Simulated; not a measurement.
# Ti3Sn: unfolded bands, part 2 of 3

Aim: the bands of Ti3Sn unfolded onto the small cell's zone, to see what the superstructure does to them. Spin–orbit coupling is left out of the bands unless a step names it.

DFT, r2SCAN, plane-wave PAW, default files, scalar-relativistic (the session's first sound run).

So far: The structure; Unfolding onto the small cell.

### Step 2. Unfolding onto the small cell (continued)

The intensity, Ti L-alpha has structure finer than the step of the table below, so its rows give means over 1 eV, whole bins alone (the curve runs from -23.2 to 1.38 eV). Peaks (eV: height): -0.7: 99.8.

Shapes are the site's partial DOS without matrix elements, which overweights lines from ligand s bands. The intensity, Ti L-alpha by emission energy less the core level's binding energy, zero at the Fermi level; means over each step:

```
emission energy less the core level's binding energy (eV)  intensity, Ti L-alpha (% of the unpolarised maximum)
                                                      -22                                                 0.282
                                                      -21                                                0.0939
                                                      -20                                                0.0261
                                                      -19                                                0.0256
                                                      -18                                                0.0279
                                                      -17                                                0.0313
                                                      -16                                                0.0359
                                                      -15                                                0.0419
                                                      -14                                                0.0498
                                                      -13                                                0.0607
                                                      -12                                                0.0771
                                                      -11                                                 0.107
                                                      -10                                                 0.270
                                                       -9                                                  1.42
                                                       -8                                                  3.18
                                                       -7                                                 0.493
                                                       -6                                                 0.663
                                                       -5                                                  4.13
                                                       -4                                                  8.98
                                                       -3                                                  20.6
                                                       -2                                                  42.6
                                                       -1                                                  72.6
                                                        0                                                  37.2
```

Window up to 1.4 eV. Shell moments, by row:

| element | shell | occupied states an atom | centre of occupied part (eV) | rms width of occupied part (eV) | centre up to the window's top (eV) | rms width up to the window's top (eV) |
| --- | --- | --- | --- | --- | --- | --- |
| Sn | 5s | 1.354 | -7.947 | 1.712 | -7.85 | 1.931 |
| Sn | 5p | 3.131 | -3.152 | 1.394 | -2.937 | 1.604 |
| Sn | 4d | 9.984 | -21.71 | 0.7652 | -21.7 | 0.869 |
| Ti | 4s | 0.7098 | -4.656 | 2.99 | -4.424 | 3.126 |
| Ti | 4p* | 0.1708 | -2.2 | 2.482 | -1.414 | 2.46 |
| Ti | 3d | 2.945 | -1.645 | 1.753 | -0.7604 | 1.77 |

Recipe: projected DOS times atomic cross section and asymmetry factor (linear light, 0° from the polarisation), occupied states only, Fermi edge at 300 K, a Lorentzian width of 0.05 eV growing by 0 eV per eV of binding energy, and a resolution of 0.35 eV. Curves are cut 10 eV under the photon energy, above any shell that the free atom's threshold puts out of reach, or at the lower edge of the window: 11.2 eV at 21.2 eV, 23.2 eV at 40.8 eV, 23.2 eV at 1486.7 eV, 23.2 eV at 5950 eV and 23.2 eV at 8047.8 eV. A star in tables and legends marks shells that hold the states left over by the projection (1.5 % of the filled ones), a stand-in for orbitals that the files don't project on. Matrix elements of the solid and inelastic losses aren't modelled, nor non-dipole terms, which matter above 3 keV.

How the area divides among the shells (%):

| shell | 21.2 eV | 40.8 eV | 1486.7 eV | 5950 eV | 8047.8 eV |
| --- | --- | --- | --- | --- | --- |
| Sn 5s | 0.0 | 0.5 | 2.7 | 13.5 | 19.8 |
| Sn 5p | 18.0 | 1.3 | 3.4 | 10.1 | 12.1 |
| Sn 4d | 0.0 | 32.3 | 90.8 | 71.2 | 61.8 |
| Ti 4s | 1.6 | 0.9 | 1.6 | 4.8 | 6.2 |
| Ti 3d | 80.3 | 65.0 | 1.5 | 0.3 | 0.2 |

States with weight above 0.08 nearest the zero at Γ of the zone, within the window kept, -9.0 to 1.7 eV (levels that the program groups as degenerate share a row):

```csv
E (eV),"weight, total"
-7.75,0.25
-3.26,0.37
-2.93,0.11
-2.63,0.10
-2.08,0.61
-1.41,0.25
-1.15,0.58
-1.01,0.34
-0.66,0.28
0.46,0.60
```

States with weight above 0.08 nearest the zero at M of the zone, within the window kept, -9.0 to 1.7 eV (levels that the program groups as degenerate share a row):

```csv
E (eV),"weight, total"
-2.63,0.30
-2.08,0.13
-1.41,0.58
-1.28,0.33
-1.15,0.14
-1.01,0.55
-0.66,0.24
0.46,0.47
0.47,0.33
0.52,0.66
```

States with weight above 0.08 nearest the zero at K of the zone, within the window kept, -9.0 to 1.7 eV (levels that the program groups as degenerate share a row):

| E (eV) | weight, total |
| --- | --- |
| -1.45 | 0.48 |
| -0.92 | 0.20 |
| -0.92 | 0.20 |
| -0.77 | 0.30 |
| -0.27 | 0.15 |
| 0.39 | 0.20 |
| 0.60 | 0.48 |
| 0.60 | 0.48 |
| 0.63 | 0.14 |
| 1.09 | 0.25 |

States with weight above 0.08 nearest the zero at A of the zone, within the window kept, -9.0 to 1.7 eV (levels that the program groups as degenerate share a row):

```
E (eV)  weight, total
 -8.75           1.31
 -4.15           0.59
 -2.54           0.15
 -1.38           0.40
 -0.46           1.15
 -0.16           0.81
  1.64           2.09
```

At the Fermi level the DOS is 8.49 states/eV a cell, and on the broadened curves Ti 3d holds 91 % of the total there.

### Step 3. With PBEsol

This step: DFT, PBEsol, plane-wave PAW, default files, scalar-relativistic.

The run is repeated with PBEsol on the same cell, to see how much the levels hang on the functional.

File input.yaml:

```yaml
crystal:
  lattice:
    - [5.912182085, 0.0, 0.0]
    - [-2.9560910425, 5.1200998774, 0.0]
    - [0.0, 0.0, 4.756222]
  atoms:
    - { symbol: Sn, position: [0.3333333333, 0.6666666667, 0.25] }
    - { symbol: Sn, position: [0.6666666667, 0.3333333333, 0.75] }
    - { symbol: Ti, position: [0.835748995, 0.164251005, 0.25] }
    - { symbol: Ti, position: [0.32850201, 0.164251005, 0.25] }
    - { symbol: Ti, position: [0.835748995, 0.67149799, 0.25] }
    - { symbol: Ti, position: [0.164251005, 0.835748995, 0.75] }
    - { symbol: Ti, position: [0.67149799, 0.835748995, 0.75] }
    - { symbol: Ti, position: [0.164251005, 0.32850201, 0.75] }
kpoints:
  mp_grid: { grid: [6, 6, 8] }
scf:
  occupations: { method: fermi_dirac, width: 0.05 }
  n_extra_bands: 11
hamiltonian:
  xc: pbesol
  pseudopotentials: { kind: paw }
output:
  forces: true
  stress: true
  eigenstates:
    kpoints:
      - [0.0, 0.0, 0.0]
      - [0.08333333, 0.0, 0.0]
      - [0.16666667, 0.0, 0.0]
      - [0.25, 0.0, 0.0]
      - [0.33333333, 0.0, 0.0]
      - [0.41666667, 0.0, 0.0]
      # [... 46 more points ...]
      - [-0.27777833, -0.444445, 0.5]
      - [-0.333334, -0.333334, 0.5]
    e_range: [-9.0, 4.0]
    unfold: { supercell_matrix: [[2, 0, 0], [0, 2, 0], [0, 0, 1]] }
```

The run is started by

```bash
$ dft run input.yaml --threads 4 --pin off --max-ram 10240MiB --backend cpu --events-out ev --progress --plain --runs-dir out
```

Numbers of over 12 decimals in the logs are rounded to 6 here.

The log of the run:

```text
[...]
Crystal: 8 atoms, lattice volume = 143.975 Å³
Basis set: ecut = 420 eV, 2811 PW (Γ), exchange–correlation on 80×80×64 points (8 copies of the dense FFT grid, shifted against one another)
Bands: 61, of which v1, the nominal top of the filled ones, is band 50 counted from 1 (49 counted from 0)
Symmetry: 24 space group operations
[...]
k-points: 35 of 288
[...]
SCF iter   1: F=—  HF=-26745.711775 eV  |F-HF|=—  |Δ(HF+E_count)|=         —  Δρ=7.90e-3  dr2=8.20e-2  ethr=1.77e-3  ⟨swp⟩=7.5  Hψ=9149  notcnv=0
[...]
SCF iter   7: F=-26745.686561 eV  HF=-26745.686561 eV  |F-HF|=3.52e-9  |Δ(HF+E_count)|=   4.04e-8  Δρ=2.71e-6  dr2=8.17e-9  ethr=1.00e-10  ⟨swp⟩=9.2  Hψ=8067  notcnv=0
SCF 1 converged in 7 iterations: F = -26745.686561 eV  dr2 = 8.17e-9
[...]
NSCF: frozen V_eff on 54 k-points
SCF converged after 7 iterations
Free energy (F): -26745.686561 eV
[...]
Internal energy: -26745.612229 eV  (E = F + TS)
E sigma→0 (E₀):  -26745.649395 eV
Entropy (-TS):   -0.074331 eV (-9.291 meV/atom)
Fermi energy:    13.917517 eV
[...]
--- Forces (eV/Å), atoms counted from 1 ---
  atom   1  Sn     0.00000000     0.00000000     0.00000000
  atom   2  Sn     0.00000000    -0.00000000     0.00000000
  atom   3  Ti     0.02566133    -0.01481558     0.00000000
  atom   4  Ti    -0.02566133    -0.01481558     0.00000000
  atom   5  Ti    -0.00000000     0.02963115     0.00000000
  atom   6  Ti    -0.02566133     0.01481558     0.00000000
  atom   7  Ti     0.02566133     0.01481558     0.00000000
  atom   8  Ti     0.00000000    -0.02963115     0.00000000
  max |Σ_I F_I| component: 1.73e-17 eV/Å
--- Stress (GPa, compression-positive) ---
       -4.252435       0.000000       0.000000
        0.000000      -4.252435       0.000000
        0.000000       0.000000      -4.268600
  P = ⅓ Tr σ = -4.2578 GPa (-42.578 kbar)
--- Band table (eV; the first three rows and the last of 35) ---
  k-point 0: bands = [... 46 lower, 12.9510, 12.9510, 12.9752, 13.4071, 14.2923, 14.3521, 14.3521, 14.3852, ... 7 higher]
  k-point 1: bands = [... 46 lower, 12.8151, 12.9561, 13.1171, 13.4470, 14.2885, 14.2885, 14.3737, 14.3783, ... 7 higher]
  k-point 2: bands = [... 46 lower, 12.8039, 13.2632, 13.3129, 13.5700, 14.1346, 14.1346, 14.2504, 14.2504, ... 7 higher]
  k-point 34: bands = [... 46 lower, 13.3506, 13.3506, 13.6028, 13.6028, 14.2435, 14.2435, 14.4379, 14.4379, ... 7 higher]
```

Run time: 9 s. Hardware: 4 threads of Arm Neoverse V2, shared host; peak memory 0.69 GiB; 35 s of CPU time.

This step gave:

```yaml
free_energy: -26745.6866 eV
energy_at_zero_smearing: -26745.6494 eV
smearing_term_ts: 0.07433 eV
fermi_energy: 13.92 eV
pressure: -4.258 GPa
```

A(k,E), total over k along the path and E. Zero: Fermi level.

Ten even steps from '_' (0.02 eV⁻¹) to '@' (2.83 eV⁻¹), each cell a mean:
```
####****++--::::::----::::--==**##%%@@@@##++==++++++++====++
..::====::......::::--==----==--::..::------====--::::::--::
::----======++++++++++++++++==--::::::......::::....__..::==
..::--====--------::----==++==::..::------==++==--------==::
::::::::::--::::..::::--====--::::::::++####******++++==--::
======++==--====------================--::------==**++==++**
--==------==++==------::....--==----::..::..____..--**++--::
--::....::--::----------::......::::....______..::::::::++%%
........::::::----::--====::..........______....::--++==++==
..::::::::::====--::::::::::::::......______....::::::--::__
............--::..--::..__..........::__________________..__
__________::........::______..______..::..________....____..
________....__________::________________..::..__::::..______
______....____________..____________________::--::__________
________________________....________________________________
____________________________________________________________
____________________________________________________________
____________________________________________________________
____________________________________________________________
________....________________________....____....____________
______..________________....__________::--==--::..__________
____....__________________....________::--::________________
```
Columns: k along the path (Å⁻¹) from 0 to 5.95 (not evenly spaced); rows upwards: E (eV) from -8.7 to 1.77.

Peaks of A(k,E) at the labelled points: for each region the eleven nearest the zero at most, each over 6 % of that point's highest, and the highest may be left out; weight and spread sum the levels within three half widths or 0.3 eV, so near peaks share levels. Peaks of the spectral function, the first 40 of 41 rows:

| point | weight on | E (eV) | A (1/eV) | weight near the peak | rms spread of levels (eV) |
| --- | --- | --- | --- | --- | --- |
| Γ | total | -7.42 | 0.409 | 0.252 | 0 |
| Γ | total | -3.06 | 0.732 | 0.502 | 0.159 |
| Γ | total | -1.92 | 1.146 | 0.715 | 0.185 |
| Γ | total | -0.96 | 1.792 | 1.508 | 0.24 |
| Γ | total | 0.44 | 1.103 | 0.597 | 0.004 |
| M | total | -7.42 | 0.407 | 0.249 | 0 |
| M | total | -3.1 | 1.607 | 1.499 | 0.214 |
| M | total | -2.68 | 1.522 | 1.797 | 0.267 |
| M | total | -1.92 | 0.571 | 0.428 | 0.239 |
| M | total | -1.26 | 1.876 | 1.595 | 0.158 |
| M | total | -1.02 | 1.695 | 1.831 | 0.258 |
| M | total | 0.44 | 2.363 | 1.468 | 0.036 |
| M | total | 1.8 | 1.07 | 0.814 | 0.11 |
| K | total | -8.26 | 0.246 | 0.149 | 0 |
| K | total | -5.26 | 0.213 | 0.112 | 0 |
| K | total | -3.32 | 1.718 | 1.026 | 0 |
| K | total | -2.52 | 0.932 | 0.443 | 0.013 |
| K | total | -1.78 | 1.396 | 1.219 | 0.214 |
| K | total | -1.38 | 1.211 | 1.595 | 0.398 |
| K | total | -0.78 | 1.233 | 1.315 | 0.384 |
| K | total | -0.22 | 0.644 | 1.006 | 0.405 |
| K | total | 0.54 | 2.067 | 1.623 | 0.237 |
| K | total | 1.64 | 1.085 | 0.7 | 0.109 |
| A | total | -8.3 | 2.035 | 1.275 | 0 |
| A | total | -3.9 | 1.013 | 0.62 | 0 |
| A | total | -2.34 | 0.331 | 0.159 | 0 |
| A | total | -1.2 | 0.851 | 0.443 | 0.062 |
| A | total | -0.38 | 2.39 | 1.945 | 0.131 |
| A | total | 1.46 | 3.367 | 2.087 | 0.001 |
| L | total | -8.3 | 0.393 | 0.242 | 0 |
| L | total | -3.9 | 0.79 | 0.46 | 0 |
| L | total | -2.34 | 2.155 | 1.28 | 0 |
| L | total | -1.18 | 2.686 | 1.852 | 0.088 |
| L | total | -0.16 | 2.028 | 1.352 | 0.109 |
| L | total | 1.52 | 1.966 | 1.304 | 0.058 |
| H | total | -7.78 | 0.372 | 0.228 | 0 |
| H | total | -3.62 | 0.549 | 0.301 | 0 |
| H | total | -1.9 | 3.759 | 2.307 | 0.006 |
| H | total | -0.76 | 2.373 | 1.477 | 0.106 |
| H | total | 0.56 | 1.507 | 1.031 | 0.113 |

Levels are drawn here with a half width of 0.2 eV, so heights of A(k,E) don't compare between steps with other widths.

(Part 2 of 3 ends here.)

[Logs are printed without paths, hosts, clocks, repeated set-up lines and the standing remarks that a program may print on its own settings, such as how far it seeks lower states.]

[Hosts, paths, dates, database ids (printed as entryN), source tags and the programs' standing remarks are cut or masked in the printed files.]

[Maps of the electrostatic potential energy from the program leave out the sawtooth potential of an applied field or a dipole correction, so their vacuum need not be flat; work functions include it.]
